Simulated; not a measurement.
# SrAl2S4 (Cccm):V_S (site 2), thermodynamic levels from a 56-atom cell

Wanted: the transition levels of a vacancy in SrAl2S4 (Cccm), from a cell of 56 host atoms with 1 S taken out.

Method: place-levels on PBEsol runs: charge-transition levels and formation energies with image-charge correction and potential alignment at the atomic sites.

### Step 1. The structure

The cell holds 55 atoms: 8 Sr, 16 Al and 31 S. Cell: a = 14.695 Å, b = 11.978 Å, c = 11.937 Å, α = 75.8°, β = 52.2°, γ = 52.0°. It derives from SrAl2S4 (space group Cccm). Nearest the centre at fractional (0.417, 0.417, 0.833): Al14 at 2.27 Å, Al12 at 2.27 Å, Sr8 at 3.11 Å, Sr6 at 3.11 Å, S48 at 3.44 Å, S49 at 3.45 Å, S52 at 3.45 Å, S30 at 3.75 Å.

Known beforehand: the electronic dielectric constant, (5.15, 4.65, 4.64), and the static one, (9.32, 8.46, 7.92), computed on the host (DFPT, PBEsol).

The cell's shortest repeat is 11.8 Å.

### Step 2. What was run first

Levels follow from differences of total energies between charge states, each relaxed by itself.

The atoms start from small random displacements, which break the site symmetry. Forces are taken at the zone centre alone. The cell holds 1 electron more than the neutral one, with a uniform background that keeps it neutral on the whole. The electron count is odd, so at least one spin is unpaired; this run locks the moment at 1 μB.

One state's input; the others differ in charge, spin, start and seed, and in occupations where the table says so.

Contents of qm1_M1.relax/input.yaml:

```yaml
crystal:
  lattice:
    - [0.0, 10.36681651, 10.41477529]
    - [5.9170856, 0.0, 10.41477529]
    - [5.9170856, 10.36681651, 0.0]
  atoms:
    - { symbol: Sr, position: [0.375, 0.875, 0.125] }
    - { symbol: Sr, position: [0.375, 0.875, 0.625] }
    - { symbol: Sr, position: [0.875, 0.375, 0.125] }
[... 2 atom lines left out ...]
    - { symbol: Sr, position: [0.125, 0.625, 0.875] }
    - { symbol: Sr, position: [0.625, 0.125, 0.375] }
[... 1 atom line left out ...]
    - { symbol: Al, position: [0.11860937, 0.88139063, 0.11981371] }
    - { symbol: Al, position: [0.11860937, 0.88139063, 0.61981371] }
[... 2 atom lines left out ...]
    - { symbol: Al, position: [0.38139063, 0.61860937, 0.38018629] }
[... 1 atom line left out ...]
    - { symbol: Al, position: [0.88139063, 0.11860937, 0.38018629] }
    - { symbol: Al, position: [0.88139063, 0.11860937, 0.88018629] }
[... 2 atom lines left out ...]
    - { symbol: Al, position: [0.86981371, 0.63018629, 0.36860937] }
[... 2 atom lines left out ...]
    - { symbol: Al, position: [0.13018629, 0.36981371, 0.63139063] }
[... 3 atom lines left out ...]
    - { symbol: S, position: [0.32363617, 0.67636383, 0.59106716] }
    - { symbol: S, position: [0.82363617, 0.17636383, 0.09106716] }
[... 1 atom line left out ...]
    - { symbol: S, position: [0.17636383, 0.82363617, 0.40893284] }
[... 1 atom line left out ...]
    - { symbol: S, position: [0.67636383, 0.32363617, 0.40893284] }
    - { symbol: S, position: [0.67636383, 0.32363617, 0.90893284] }
    - { symbol: S, position: [0.34106716, 0.15893284, 0.07363617] }
    - { symbol: S, position: [0.34106716, 0.15893284, 0.57363617] }
[... 4 atom lines left out ...]
    - { symbol: S, position: [0.65893284, 0.84106716, 0.42636383] }
[... 9 atom lines left out ...]
    - { symbol: S, position: [0.08256905, 0.58256905, 0.16743095] }
    - { symbol: S, position: [0.08256905, 0.58256905, 0.66743095] }
[... 2 atom lines left out ...]
    - { symbol: S, position: [0.41743095, 0.41743095, 0.33256905] }
[... 2 atom lines left out ...]
    - { symbol: S, position: [0.91743095, 0.91743095, 0.83256905] }
  supercell: [1, 1, 1]
  defects: [{ vacancy: 53 }]
total_charge: -1
basis:
  ecutwfc: 420
  xc_grid: 2
hamiltonian:
  xc: pbesol
kpoints:
  mp_grid: { grid: [1, 1, 1] }
magnetization:
  spin_polarized: true
  initial_magnetization: 1
  spin_locking: { lock_magnetization: hard }
scf:
  occupations: { method: fixed }
  max_iter: 60
output:
  forces: true
  charged_corrections: { epsilon: [5.15, 4.65, 4.64], static_epsilon: [9.32, 8.46, 7.92] }
relax:
  f_tol: 0.02
  max_steps: 80
  random_displacement: { seed: 7975 }
checkpoint:
  write: "../qm1_M1.relax.run"
  compress: false
  write_wavefunctions: true
  write_every: 100000
```

Run with:

```console
$ dft run input.yaml --threads 4 --pin off --max-ram 6594MiB --backend cpu --events-out ev --progress --plain --runs-dir out
```

Defect states can disperse in a cell of this size, so the energy is taken again at a 2×2×2 shifted mesh, on the relaxed structure.

The run of this state that the levels use, under PBEsol:

Contents of qm1_M1.point/input.yaml:

```yaml
crystal:
  checkpoint: "../qm1_M1.relax.run"
  host: checkpoint
total_charge: -1
basis:
  ecutwfc: 420
  xc_grid: 2
hamiltonian:
  xc: pbesol
kpoints:
  mp_grid: { grid: [2, 2, 2], shift: [0.5, 0.5, 0.5] }
magnetization:
  spin_polarized: true
  initial_magnetization: 1
  spin_locking: { lock_magnetization: hard }
scf:
  occupations: { method: fermi_dirac, width: 0.01 }
  max_iter: 60
output:
  forces: true
  eigenvalues: true
  charged_corrections:
    epsilon: [5.15, 4.65, 4.64]
    static_epsilon: [9.32, 8.46, 7.92]
    defect_position: [0.419435, 0.419435, 0.830565]
  eigenstates: { localisation: true }
  populations: true
  efg: {}
checkpoint:
  read: "../qm1_M1.relax.run"
  write: "../qm1_M1.point.run"
  compress: false
  write_wavefunctions: false
  write_every: 100000
```

Relaxations under PBEsol at the zone centre alone; times on 4 threads of Arm Neoverse V2, shared host:

```tsv
charge	moment (μB)	occupations	outcome	steps	largest displacement against the far atoms (Å)	time
−1	1	fixed	converged	7	0.37	72 s
0	0	fixed	converged	6	0.18	27 s
+1	1	fixed	converged	5	0.16	54 s
+2	0	fixed	not converged	-	-	17 s
+2	0	fermi-dirac	converged	11	1.20	53 s
```

Single points under PBEsol at a 2×2×2 shifted mesh; times on 4 threads of Arm Neoverse V2, shared host:

```tsv
charge	moment (μB)	occupations	outcome	time
−1	1	fermi-dirac	converged	2.2 min
0	0	fermi-dirac	converged	66 s
+1	1	fermi-dirac	converged	2.6 min
+2	0	fermi-dirac	converged	64 s
```

Distances (Å) from the ideal centre to the nearest atoms after relaxation with PBEsol:

```tsv
charge	moment (μB)	1.	2.	3.	4.	5.	6.
−1	1	Al 1.96	Al 1.97	Sr 3.13	Sr 3.13	S 3.34	S 3.42
0	0	Al 2.10	Al 2.10	Sr 3.18	Sr 3.18	S 3.42	S 3.42
+1	1	Al 2.38	Al 2.39	Sr 3.25	Sr 3.25	S 3.41	S 3.42
+2	0	Sr 3.25	Sr 3.25	Al 3.40	Al 3.40	S 3.47	S 3.47
```

### Step 3. Placing the levels, PBEsol

A charged cell interacts with its images and the background, and its potential has another zero than the host's. place-levels removes the first by a point-charge model, screened by the static dielectric constant since the ions have relaxed around the charge, and the second by comparing potentials at atoms far from the defect.

The host is a run of the defect-free crystal in the same cutoffs, grids and k-points, so that basis and sampling errors cancel in part in the differences. The host is run in a cell of 28 atoms on a matching mesh. Its band edges are searched through the zone by a band path, so the gap is smaller than, or equal to, that on the mesh. Chemical potentials are energies per atom of S (S12 rings, Pnnm, not the stable S8 form), run with the same functional and cutoff.

Contents of levels.point.yaml:

```yaml
host:
  run: host.point.run
states: [qm1_M1.point.run, q0.point.run, qp1_M1.point.run, qp2.point.run]
geometry_from:
  qm1_M1.point.run: qm1_M1.relax.run
  q0.point.run: q0.relax.run
  qp1_M1.point.run: qp1_M1.relax.run
  qp2.point.run: qp2.relax_smeared.run
  host.point.run: host.relax.run
chemical_potentials:
  S:
    energy: -884.879081
    dataset: "<sha256 of the dataset>"
```

Run with:

```console
$ dft place-levels levels.point.yaml -- --threads 4 --pin off --max-ram 6594MiB
```

Numbers of over 12 decimals in the logs are rounded to 6 here.

The program printed:

```text
[... repeated set-up lines and file paths are left out, and long positions are rounded to six places ...]
(+2/+1) 1.448 eV above the valence edge, 2.352 eV under the conduction edge; not on the lower envelope
(+1/0) 1.078 eV above the valence edge, 2.722 eV under the conduction edge; not on the lower envelope
(0/-1) 3.464 eV above the valence edge, 0.336 eV under the conduction edge
(+2/0) 1.263 eV above the valence edge, 2.537 eV under the conduction edge: charges between them are lowest nowhere
formation energy of charge +2: +1.045 eV with the Fermi level at the valence edge
formation energy of charge +1: +2.493 eV with the Fermi level at the valence edge
formation energy of charge 0: +3.571 eV with the Fermi level at the valence edge
formation energy of charge -1: +7.036 eV with the Fermi level at the valence edge
  edges by pbesol, gap 3.800 eV; the host is sampled to repeats of 23.87 Å
  the defect's cells are sampled to repeats of 23.87 Å, like sampling
  charge +2: -63852.7336 eV with its correction of +0.406 eV, at epsilon [9.32, 8.46, 7.92], aligned at sites: -0.2436 eV, mean over 20 atomic sites at or beyond 5.92 Å from the host's site at [0.4174, 0.4174, 0.8326] by the defect at [0.4194, 0.4194, [...]
  charge +1: -63846.8432 eV with its correction of +0.049 eV, at epsilon [9.32, 8.46, 7.92], aligned at sites: -0.1741 eV, mean over 20 atomic sites at or beyond 5.92 Å from the host's site at [0.4174, 0.4174, 0.8326] by the defect at [0.4194, 0.4194, [...]
  charge 0: +0.000 eV for its dipole among its images, +0.000 omitted
  charge -1: -63833.4158 eV with its correction of +0.362 eV, at epsilon [9.32, 8.46, 7.92], aligned at sites: -0.1384 eV, mean over 20 atomic sites at or beyond 5.92 Å from the host's site at [0.4174, 0.4174, 0.8326] by the defect at [0.4194, 0.4194, [...]
  of states[3] (qp2.point.run): how wide its charge is, is not read beside other atoms or cores, and a band state would take no correction. [...]
  of states[2] (qp1_M1.point.run): how wide its charge is, is not read beside other atoms or cores, and a band state would take no correction. [...]
  of states[1] (q0.point.run): its displacements don't fall off away from the defect: farther atoms stand 0.018 Å off the host's places. [...]
  of states[0] (qm1_M1.point.run): how wide its charge is, is not read beside other atoms or cores, and a band state would take no correction. [...]
```

The job ended after 0.21 s (4 threads of Arm Neoverse V2, shared host).

Levels between the charges placed, in eV above the valence top:

```tsv
	gap (eV)	(+2/+1)	(+1/0)	(0/−1)
PBEsol	3.80	1.45	1.08	3.46
```

Corrections by state:

```tsv
charge	moment (μB)	image terms and alignment (eV)	band filling (eV)	ε used	over the lowest of its charge, as the program ranks them, band filling apart (eV)
+2	0.0	0.406	-	principal values (7.92, 8.46, 9.32)	0.000
+1	1.0	0.049	-	principal values (7.92, 8.46, 9.32)	0.000
0	0.0	0.000	-	-	0.000
−1	1.0	0.362	-	principal values (7.92, 8.46, 9.32)	0.000
```

From the program's caveats on the states, each cut to its opening words:

- charge +2, +1 (1 μB), −1 (1 μB): how wide its charge is, is not read beside other atoms or cores, and a band state would take no correction
- charge +2: its alignment with the host at atomic sites is doubtful: the mean over the far sites moves by -0.2038 eV from their farther parts to their nearer, more than [...]
- charge +1 (1 μB): its displacements don't fall off away from the defect: farther atoms stand 0.029 Å off the host's places
- charge 0: its displacements don't fall off away from the defect: farther atoms stand 0.018 Å off the host's places
- charge −1 (1 μB): its displacements don't fall off away from the defect: farther atoms stand 0.017 Å off the host's places

Chemical potentials of the elements' reference phases, run alike. Formation energy by charge state (elemental references; gap 3.80 eV):

```tsv
charge	at valence top (eV)	at conduction bottom (eV)	correction included (eV)
+2	1.05	8.65	0.41
+1	2.49	6.29	0.05
0	3.57	3.57	0.00
−1	7.04	3.24	0.36
```

| Fermi level (eV) | lowest formation energy (eV) |
| --- | --- |
| 0.00 | 1.05 |
| 0.35 | 1.74 |
| 0.69 | 2.43 |
| 1.04 | 3.12 |
| 1.38 | 3.57 |
| 1.73 | 3.57 |
| 2.07 | 3.57 |
| 2.42 | 3.57 |
| 2.76 | 3.57 |
| 3.11 | 3.57 |
| 3.45 | 3.57 |
| 3.80 | 3.24 |

Transition levels lie at 1.26 eV (+2/0) and 3.46 eV (0/−1) above the valence top. The step +2/0 skips a computed charge state: negative-U behaviour.

### Step 4. What came out

| Quantity | Value |
| --- | --- |
| gap of the host | 3.80 eV (PBEsol) |
| level (plus 2/plus 1) | 1.45 eV above the valence top, not a change between lowest states |
| level (plus 1/0) | 1.08 eV above the valence top, not a change between lowest states |
| level (0/minus 1) | 3.46 eV above the valence top |
| level (plus 2/0) | 1.26 eV above the valence top |
| lowest of the charges placed, just above the valence top (0.02 eV) | +2 |
| lowest of the charges placed, just below the conduction bottom (0.02 eV) | −1 |
| lowest formation energy at mid-gap of the charges run, elemental references | 3.57 eV |

What this shows: Of the charges placed (−1, 0, +1 and +2), the lowest changes at 1.26 eV (+2/0) and 3.46 eV (0/−1) above the valence top, in a gap of 3.80 eV. (0/−1) lies nearer to a band edge than the share of the finite-size correction in it (0.36 eV), and that correction holds for a localised charge alone. (+2/0) passes over charge +1, which lies 0.18 eV above the two there; a lower structure or spin state of it, if missed, would change that. Charges above +2 and below −1 were not placed, so these runs say nothing of levels that involve them. States placed: +2 at 0 μB; +1 at 1 μB; 0 at 0 μB; −1 at 1 μB. Other spin states or structures, where not listed, weren't placed. The program doubts the alignment of potentials for at least one state, a sign that the cell is small. Limits: PBEsol makes the gap too small and tends to spread out bound carriers.

[Logs are printed without paths, hosts, clocks, repeated set-up lines and the standing remarks that a program may print on its own settings, such as how far it seeks lower states.]

[Hosts, paths, dates, database ids (printed as entryN), source tags and the programs' standing remarks are cut or masked in the printed files.]

[Where a table of states has a column of steps, it counts the stored structures, which are thinned; the runs took as many ionic steps or more.]

[A defect's name tells the site on which it was built; relaxed atoms can leave that site.]

[For some hosts the program warned that the k-mesh of the response run may be too coarse for force constants and the static dielectric constant; such warnings are not shown here.]
